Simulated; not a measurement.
**ZnBr2 (model structure): second-harmonic generation and kin**

Aim: the second-order susceptibility of ZnBr2 (model structure), which has no centre of inversion. The cell was made here by substitution or stacking, whether or not such a phase is known.

Program: an electronic-structure code. Level of theory: DFT, PBE, plane-wave PAW, default files, scalar-relativistic, independent-particle optical response without local fields. Results are calculated unless marked as measured.

Most raw output is cut from this account.

### Step 1. The structure

The cell holds 3 atoms: 2 Br and 1 Zn. Its edges and angles: a = 4.068 Å, b = 4.068 Å, c = 29.665 Å, α = 90.0°, β = 90.0°, γ = 90.0°. All Cl replaced by Br in a single layer of ZnCl2. Vacuum lies along c. The height across the vacuum is the one that the program set for its solve, not the one typed.

As a file:

```cif
data_structure
_symmetry_space_group_name_H-M 'P 1'
_symmetry_Int_Tables_number 1
_cell_length_a 4.0677
_cell_length_b 4.0677
_cell_length_c 29.6652
_cell_angle_alpha 90.000
_cell_angle_beta 90.000
_cell_angle_gamma 90.000
_cell_volume 490.85
loop_
_atom_site_label
_atom_site_type_symbol
_atom_site_fract_x
_atom_site_fract_y
_atom_site_fract_z
_atom_site_occupancy
Br1 Br 0.50000 0.00000 0.36406 1
Br2 Br 0.00000 0.50000 0.26521 1
Zn3 Zn 0.00000 0.00000 0.31464 1
```

### Step 2. Relaxation

The structure was built or cut out here, so it is relaxed before any spectrum is computed.

This step: DFT, PBE, plane-wave PAW, default files, scalar-relativistic, relaxation.

Contents of input.yaml:

```yaml
crystal:
  lattice:
    - [4.06773006, 0.0, 0.0]
    - [0.0, 4.06773006, 0.0]
    - [0.0, 0.0, 18.6675]
  atoms:
    - { symbol: Br, position: [0.5, 0.0, 0.57854864] }
    - { symbol: Br, position: [0.0, 0.5, 0.42145136] }
    - { symbol: Zn, position: [0.0, 0.0, 0.5] }
  periodic: [true, true, false]
kpoints:
  mp_grid: { grid: [7, 7, 1] }
scf:
  occupations: { method: fermi_dirac, width: 0.05 }
hamiltonian:
  xc: pbe
  pseudopotentials: { kind: paw }
output:
  forces: true
  stress: true
relax:
  f_tol: 0.02
  max_steps: 50
  cell: {}
```

Started as:

```bash
$ dft run input.yaml --threads 4 --pin off --max-ram 8192MiB --backend cpu --events-out ev --progress --plain --runs-dir out
```

It took 8.7 s on 4 threads of Intel Xeon 6975P-C (Granite Rapids), shared host; peak memory 0.71 GiB; 31 s of CPU time.

With the open boundary the program solves in a cell lengthened to 29.7 Å along the normal; volumes below are of that cell.

Relaxation path:

| step | energy less that of the first step (eV) | largest force component (eV/Å) | volume (Å³) |
| --- | --- | --- | --- |
| 1 | 0.0000 | 0.2797 | 490.85 |
| 2 | -0.0312 | 0.0126 | 480.80 |
| 3 | -0.0441 | 0.0812 | 467.99 |
| 4 | -0.0511 | 0.0275 | 453.55 |
| 5 | -0.0512 | 0.0003 | 453.91 |
| 6* | -0.0497 | 0.0003 | 453.91 |

Relaxation steps marked * repeat the geometry before them on a plane-wave basis chosen anew for their cell, so energy and pressure can jump there.

The run keeps the 8 symmetry operations that it works with, so distortions that break them were not tested.

| cell as run | before | after | change |
| --- | --- | --- | --- |
| a (Å) | 4.068 | 3.912 | -3.8 % |
| b (Å) | 4.068 | 3.912 | -3.8 % |

The atoms that moved most (Å, along periodic axes as changes of fractional coordinates times the final cell, across vacuum about the mean position):

| atom | dx | dy | dz | length |
| --- | --- | --- | --- | --- |
| Br1 | 0.000 | 0.000 | 0.015 | 0.015 |
| Br2 | 0.000 | 0.000 | -0.015 | 0.015 |

Final coordinates:

```
Br Zn
1.0
     3.91165    0.00000    0.00000
     0.00000    3.91165    0.00000
     0.00000    0.00000   29.66523
Br Zn
2 1
Direct
  0.50000 0.00000 0.36458
  0.00000 0.50000 0.26469
  0.00000 0.00000 0.31464
```

The relaxation ends with a largest force component of 2.9e-4 eV/Å.

### Step 3. Ground state and bands

First the ground state: is it a metal or has it a gap?

This step: DFT, PBE, plane-wave PAW, default files, scalar-relativistic, ground state.

Contents of input.yaml:

```yaml
crystal:
  lattice:
    - [3.9116482286, 0.0, 0.0]
    - [0.0, 3.9116482286, 0.0]
    - [0.0, 0.0, 17.96]
  atoms:
    - { symbol: Br, position: [0.5, 0.0, 0.5824948286] }
    - { symbol: Br, position: [0.0, 0.5, 0.4175051714] }
    - { symbol: Zn, position: [0.0, 0.0, 0.5] }
kpoints:
  mp_grid: { grid: [7, 7, 1] }
  band_path:
    path: [[0.5, 0.5, 0.0], [0.0, 0.0, 0.0], [0.0, 0.5, 0.0], [0.5, 0.5, 0.0]]
    npoints: 20
scf:
  occupations: { method: fermi_dirac, width: 0.05 }
  n_extra_bands: 7
hamiltonian:
  xc: pbe
  pseudopotentials: { kind: paw }
output:
  forces: true
  stress: true
  populations: true
  write_bands: true
  write_density: true
  write_potential: true
  elf: true
  volumetric_format: npy
```

Wall time 2.8 s (4 threads); peak memory 0.61 GiB.

Read-outs, printed or worked out from the files:

* free energy: -8888.0947 eV
* Fermi energy: -2.331 eV
* gap by band count: 3.387 eV
* electrons: 26
* symmetry operations: 8
* gap on the k-mesh: 3.387 eV
* gap on the path: 3.386 eV
* least direct gap on the path: 3.436 eV

There is a gap, 3.39 eV on the path.

### Step 4. Spectrum

The spectrum is a sum over vertical transitions between filled and empty bands at the fixed density, so many empty bands are needed.

This step: DFT, PBE, plane-wave PAW, default files, scalar-relativistic, independent-particle optical response without local fields.

input.yaml, the sections that differ from step 3:

```yaml
kpoints:
  mp_grid: { grid: [7, 7, 1] }
scf:
  occupations: { method: fixed }
output:
  optics:
    e_range: [0, 20]
    de: 0.05
    sigma: 0.05
    nscf_kmesh: { grid: [12, 12, 1] }
    bands: { spectra_wanted_up_to: 20 }
# crystal, hamiltonian: as in step 3
```

It took 20 s on 4 threads; peak memory 1.3 GiB; 78 s of CPU time.

Read-outs, printed or worked out from the files:

| Item | Value |
| --- | --- |
| static polarisability along x | 1.404 Å |
| onset (0.5 % absorbance, or the direct gap if higher) | 3.436 eV |
| strongest absorbance peak | 9.565 eV |
| peak absorbance | 20.65 % |
| least direct gap on the mesh | 3.436 eV |
| bands summed | 89 |
| spectra valid up to | 27.10 eV |
| program's estimate of the k-sum error in Im epsilon | 0.06 % |
| electrons in the f-sum | 16.67 |

The absorbance of the free sheet, E ∥ x or y has structure finer than the step of the table below, so its rows give means over 0.5 eV, whole bins alone (the curve runs from 0 to 20 eV). Peaks (eV: height): 5.10: 13.6, 6.50: 9.20, 7.05: 10.2, 7.45: 13.7, 7.80: 12.1, 8.45: 14.2, 9.55: 20.5.

Table of absorbance of the free sheet, E ∥ x or y by photon energy; means over each step:

photon energy (eV), absorbance of the free sheet, E ∥ x or y (%) and a bar:
```
      3.0        0.0 
      3.5        0.8 ##
      4.0        1.6 ###
      4.5        1.4 ###
      5.0        7.2 ##############
      5.5        5.4 ###########
      6.0        3.8 ########
      6.5        6.5 #############
      7.0        8.0 ################
      7.5       10.4 #####################
      8.0        8.3 #################
      8.5       11.6 #######################
      9.0        9.2 ##################
      9.5       15.1 ##############################
     10.0       12.1 ########################
     10.5        9.8 ###################
     11.0        6.3 ############
     11.5        5.9 ############
     12.0        7.7 ###############
     12.5        6.3 ############
     13.0        4.8 #########
     13.5        4.7 #########
     14.0        3.7 #######
     14.5        3.9 ########
     15.0        3.7 #######
     15.5        3.5 #######
     16.0        3.3 #######
     16.5        3.6 #######
     17.0        3.5 #######
     17.5        2.9 ######
     18.0        3.2 ######
     18.5        3.3 ######
     19.0        2.9 ######
     19.5        3.0 ######
```

### Step 5. Second-order susceptibility

The static χ(2) follows from first-order wave functions by the 2n+1 theorem, local fields included.

This step: DFT, PBE, plane-wave PAW, default files, scalar-relativistic, static second-order response by perturbation theory.

input.yaml, the sections that differ from step 4:

```yaml
crystal:
  lattice:
    - [3.9116482286, 0.0, 0.0]
    - [0.0, 3.9116482286, 0.0]
    - [0.0, 0.0, 17.96]
  atoms:
    - { symbol: Br, position: [0.5, 0.0, 0.5824948286] }
    - { symbol: Br, position: [0.0, 0.5, 0.4175051714] }
    - { symbol: Zn, position: [0.0, 0.0, 0.5] }
  periodic: [true, true, false]
dielectric:
  raman: true
# kpoints, scf, hamiltonian: as in step 4
# output: removed
```

Wall time 2.1 min (4 threads); peak memory 1.9 GiB.

This step gave:

```
largest chi(2) component at low energy : 1.328 nm pm/V
```

Static second-order susceptibility; symmetry ties some of these components together, cell value times cell height. Chi2, by row:

| component | χ(2) (nm·pm/V) |
| --- | --- |
| xxz | 1.33 |
| yyz | -1.33 |

### Step 6. Results

- gap on the path: 3.39 eV
- least direct gap on the path: 3.44 eV
- static polarisability along x: 1.40 Å
- onset (0.5 % absorbance, or the direct gap if higher): 3.44 eV
- strongest absorbance peak: 9.56 eV
- peak absorbance: 20.7 %
- largest chi(2) component at low energy (second-order susceptibility): 1.33 nm pm/V

**Reading.** The largest component at low energy is 1.33 nm pm/V. In the base spectrum excitons and phonon-assisted transitions are missing, and so are local fields; PBE gaps are as a rule too small, which pulls the onset down and the polarisability up. In the base run ε includes the program's bounded estimate of what the bands above those summed add. In the base run the cell is 18.0 Å high, and the in-plane polarisability is (ε − 1) times that height over 4π; a run in another cell uses its own height.

[Logs are printed without paths, hosts, clocks, repeated set-up lines and the standing remarks that a program may print on its own settings, such as how far it seeks lower states.]

[Hosts, paths, dates, database ids (printed as entryN), source tags and the programs' standing remarks are cut or masked in the printed files.]
